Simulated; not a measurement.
# Magnetic state of KCrO2 from several starts, part 2 of 2

A self-consistent run ends on one state, which hangs on the start. Several orders of KCrO2 are therefore started and their energies compared.

Plane-wave spin-polarised DFT; first run at PBE with U = 2.1 eV on Cr d; each input names its own settings.

So far, largest site moment (μB): step 2 (order 1, typed as ferro ++) 2.50; step 4 (order 3, typed as antiferro +−) 2.50; step 5 (run 4 (antiferro q=(0,1/2,0) +−−+)) 2.45; step 6 (order 5, typed as antiferro q=(0,0,1/2) +−+−) 2.50; step 7 (order 6, typed as antiferro q=(0,1/2,1/2) +−+−) 2.45.

### 8. Run 7 (antiferro q=(0,1/2,0) +−+−)

An open shell under U can end in several orbital states, so this order is run again from the occupation matrices of the lowest run so far.

input.yaml

```yaml
crystal:
  lattice:
    - [3.0601544397, 0.0, 0.0]
    - [-3.0601544396, 5.3003429686, 0.0]
    - [0.0, 0.0, 11.86256845]
  atoms:
    - { symbol: K, position: [0.33333333, 0.333333335, 0.25] }
    - { symbol: K, position: [0.33333333, 0.833333335, 0.25] }
    - { symbol: K, position: [0.66666667, 0.166666665, 0.75] }
    - { symbol: K, position: [0.66666667, 0.666666665, 0.75] }
    - { symbol: Cr, position: [0.0, 0.0, 0.5], spin: 3.0 }
    - { symbol: Cr, position: [0.0, 0.5, 0.5], spin: -3.0 }
    - { symbol: Cr, position: [0.0, 0.0, 0.0], spin: 3.0 }
    - { symbol: Cr, position: [0.0, 0.5, 0.0], spin: -3.0 }
    - { symbol: O, position: [0.33333333, 0.333333335, 0.91480336] }
    - { symbol: O, position: [0.33333333, 0.833333335, 0.91480336] }
    - { symbol: O, position: [0.66666667, 0.166666665, 0.08519664] }
    - { symbol: O, position: [0.66666667, 0.666666665, 0.08519664] }
    - { symbol: O, position: [0.66666667, 0.166666665, 0.41480336] }
    - { symbol: O, position: [0.66666667, 0.666666665, 0.41480336] }
    - { symbol: O, position: [0.33333333, 0.333333335, 0.58519664] }
    - { symbol: O, position: [0.33333333, 0.833333335, 0.58519664] }
magnetization:
  spin_polarized: true
kpoints:
  mp_grid: { grid: [8, 4, 2] }
hamiltonian:
  xc: pbe
  hubbard:
    occupation_matrices:
      a2_more:
        matrix:
          - [0.9874, 0.0, 0.0, 0.0, 0.0]
          - [0.0, 0.6026, 0.0, 0.0, -0.316]
          - [0.0, 0.0, 0.6026, -0.316, 0.0]
          - [0.0, 0.0, -0.316, 0.7276, 0.0]
          - [0.0, -0.316, 0.0, 0.0, 0.7276]
      a2_less:
        matrix:
          - [0.0833, 0.0, 0.0, 0.0, 0.0]
          - [0.0, 0.1718, 0.0, 0.0, 0.0734]
          - [0.0, 0.0, 0.1718, 0.0734, 0.0]
          - [0.0, 0.0, 0.0734, 0.1506, 0.0]
          - [0.0, 0.0734, 0.0, 0.0, 0.1506]
      a3_more:
        matrix:
          - [0.9874, 0.0, 0.0, 0.0, 0.0]
          - [0.0, 0.6026, 0.0, 0.0, 0.316]
          - [0.0, 0.0, 0.6026, 0.316, 0.0]
          - [0.0, 0.0, 0.316, 0.7276, 0.0]
          - [0.0, 0.316, 0.0, 0.0, 0.7276]
      a3_less:
        matrix:
          - [0.0833, 0.0, 0.0, 0.0, 0.0]
          - [0.0, 0.1718, 0.0, 0.0, -0.0734]
          - [0.0, 0.0, 0.1718, -0.0734, 0.0]
          - [0.0, 0.0, -0.0734, 0.1506, 0.0]
          - [0.0, -0.0734, 0.0, 0.0, 0.1506]
    sites:
      - { site: 4, l: d, u_eff: 2.1, starting_ns: [{ spin: up, occupation_matrix: a2_more }, { spin: down, occupation_matrix: a2_less }] }
      - { site: 5, l: d, u_eff: 2.1, starting_ns: [{ spin: up, occupation_matrix: a2_less }, { spin: down, occupation_matrix: a2_more }] }
      - { site: 6, l: d, u_eff: 2.1, starting_ns: [{ spin: up, occupation_matrix: a3_more }, { spin: down, occupation_matrix: a3_less }] }
      - { site: 7, l: d, u_eff: 2.1, starting_ns: [{ spin: up, occupation_matrix: a3_less }, { spin: down, occupation_matrix: a3_more }] }
    projectors: ortho-atomic
scf:
  occupations: { method: fermi_dirac, width: 0.1 }
  lower_state_search: "off"
checkpoint:
  write: ground.run
  compress: false
  write_wavefunctions: false
  write_every: 100000
```

Command:

```sh
dft run input.yaml --threads 4 --pin off --max-ram 8192MiB --backend cpu --events-out ev --progress --plain --runs-dir out
```

Elapsed: 25 s, on 4 threads of Arm Neoverse V1, shared host; peak memory 1.3 GiB.

The run ends antiferromagnetic, with moments up to 2.45 μB.

It ends on the same state as the earlier run of this order.

### 9. Start 8: ferro ++

The same order again, its shells started from the orbital state of the lowest run.

input.yaml

```yaml
crystal:
  lattice:
    - [3.0601544397, 0.0, 0.0]
    - [-1.5300772198, 2.6501714843, 0.0]
    - [0.0, 0.0, 11.86256845]
  atoms:
    - { symbol: K, position: [0.33333333, 0.66666667, 0.25] }
    - { symbol: K, position: [0.66666667, 0.33333333, 0.75] }
    - { symbol: Cr, position: [0.0, 0.0, 0.5], spin: 3.0 }
    - { symbol: Cr, position: [0.0, 0.0, 0.0], spin: 3.0 }
    - { symbol: O, position: [0.33333333, 0.66666667, 0.91480336] }
    - { symbol: O, position: [0.66666667, 0.33333333, 0.08519664] }
    - { symbol: O, position: [0.66666667, 0.33333333, 0.41480336] }
    - { symbol: O, position: [0.33333333, 0.66666667, 0.58519664] }
magnetization:
  spin_polarized: true
kpoints:
  mp_grid: { grid: [8, 8, 2] }
hamiltonian:
  xc: pbe
  hubbard:
    occupation_matrices:
      a2_more:
        matrix:
          - [0.9874, 0.0, 0.0, 0.0, 0.0]
          - [0.0, 0.6026, 0.0, 0.0, -0.316]
          - [0.0, 0.0, 0.6026, -0.316, 0.0]
          - [0.0, 0.0, -0.316, 0.7276, 0.0]
          - [0.0, -0.316, 0.0, 0.0, 0.7276]
      a2_less:
        matrix:
          - [0.0833, 0.0, 0.0, 0.0, 0.0]
          - [0.0, 0.1718, 0.0, 0.0, 0.0734]
          - [0.0, 0.0, 0.1718, 0.0734, 0.0]
          - [0.0, 0.0, 0.0734, 0.1506, 0.0]
          - [0.0, 0.0734, 0.0, 0.0, 0.1506]
      a3_more:
        matrix:
          - [0.9874, 0.0, 0.0, 0.0, 0.0]
          - [0.0, 0.6026, 0.0, 0.0, 0.316]
          - [0.0, 0.0, 0.6026, 0.316, 0.0]
          - [0.0, 0.0, 0.316, 0.7276, 0.0]
          - [0.0, 0.316, 0.0, 0.0, 0.7276]
      a3_less:
        matrix:
          - [0.0833, 0.0, 0.0, 0.0, 0.0]
          - [0.0, 0.1718, 0.0, 0.0, -0.0734]
          - [0.0, 0.0, 0.1718, -0.0734, 0.0]
          - [0.0, 0.0, -0.0734, 0.1506, 0.0]
          - [0.0, -0.0734, 0.0, 0.0, 0.1506]
    sites:
      - { site: 2, l: d, u_eff: 2.1, starting_ns: [{ spin: up, occupation_matrix: a2_more }, { spin: down, occupation_matrix: a2_less }] }
      - { site: 3, l: d, u_eff: 2.1, starting_ns: [{ spin: up, occupation_matrix: a3_more }, { spin: down, occupation_matrix: a3_less }] }
    projectors: ortho-atomic
scf:
  occupations: { method: fermi_dirac, width: 0.1 }
  lower_state_search: "off"
checkpoint:
  write: ground.run
  compress: false
  write_wavefunctions: false
  write_every: 100000
```

Elapsed: 5 s, on 4 threads; peak memory 0.51 GiB.

The run ends ferromagnetic, with moments up to 2.50 μB.

It ends on the same state as the earlier run of this order.

### 10. The states side by side

Lowest of the starts tried; no proof of the ground state. Ranking, by row:

```tsv
typed order	final state	order kept	energy over the lowest (meV an atom)	energy (meV a magnetic atom)	largest moment (μB)	net moment (μB a cell)	atoms
antiferro +-	antiferromagnetic	yes	0	0	2.495	0	8
antiferro q=(0,1/2,1/2) +-+-	antiferromagnetic	yes	0.008	0.031	2.45	0	16
antiferro q=(0,1/2,0) +--+	antiferromagnetic	yes	0.037	0.15	2.45	0	16
antiferro q=(0,0,1/2) +-+-	antiferromagnetic	yes	0.043	0.173	2.495	0	16
antiferro q=(0,1/2,0) +-+-	antiferromagnetic	yes	0.062	0.248	2.45	0	16
ferro ++	ferromagnetic	yes	0.086	0.345	2.495	6	8
```

### 11. What came out

```yaml
lowest_state_found: antiferromagnetic (typed antiferro +−)
largest_site_moment_in_that_state: 2.50 μB
net_moment_a_cell_in_that_state: 0 μB
next_state: antiferromagnetic, 0.0308 meV a magnetic atom higher
```

In words: Of the runs that finished, the antiferromagnetic state from the start «antiferro +−» lies lowest, with moments up to 2.50 μB, 0.031 meV a magnetic atom below the next, another antiferromagnetic state. The two lowest states lie so close that the mesh, the functional or spin–orbit coupling could swap them. The moments on Cr change by no more than 2 % between the orders, so they keep their size.

To bear in mind: The k meshes of the cells are not all equivalent, which blurs small differences. Only the starts of this study were tried; further patterns, canted and longer-period orders are not in the ranking. The cell is a computed entry of a database, at its computed volume; whether it is the phase that this substance takes at low temperature was not checked, so the results belong to this structure alone. The program's own search for lower states was off in the run that this rests on.

[Logs and program files are shortened in this print: banners, set-up blocks, solver, clock and traceback lines can be left out without a mark of their own.]

[Logs are printed without paths, hosts, clocks, repeated set-up lines and the standing remarks that a program may print on its own settings, such as how far it seeks lower states.]

[Hosts, paths, dates, database ids (printed as entryN), source tags and the programs' standing remarks are cut or masked in the printed files.]

[Where a cell is said to come from a database of computed structures, the database is the Materials Project.]
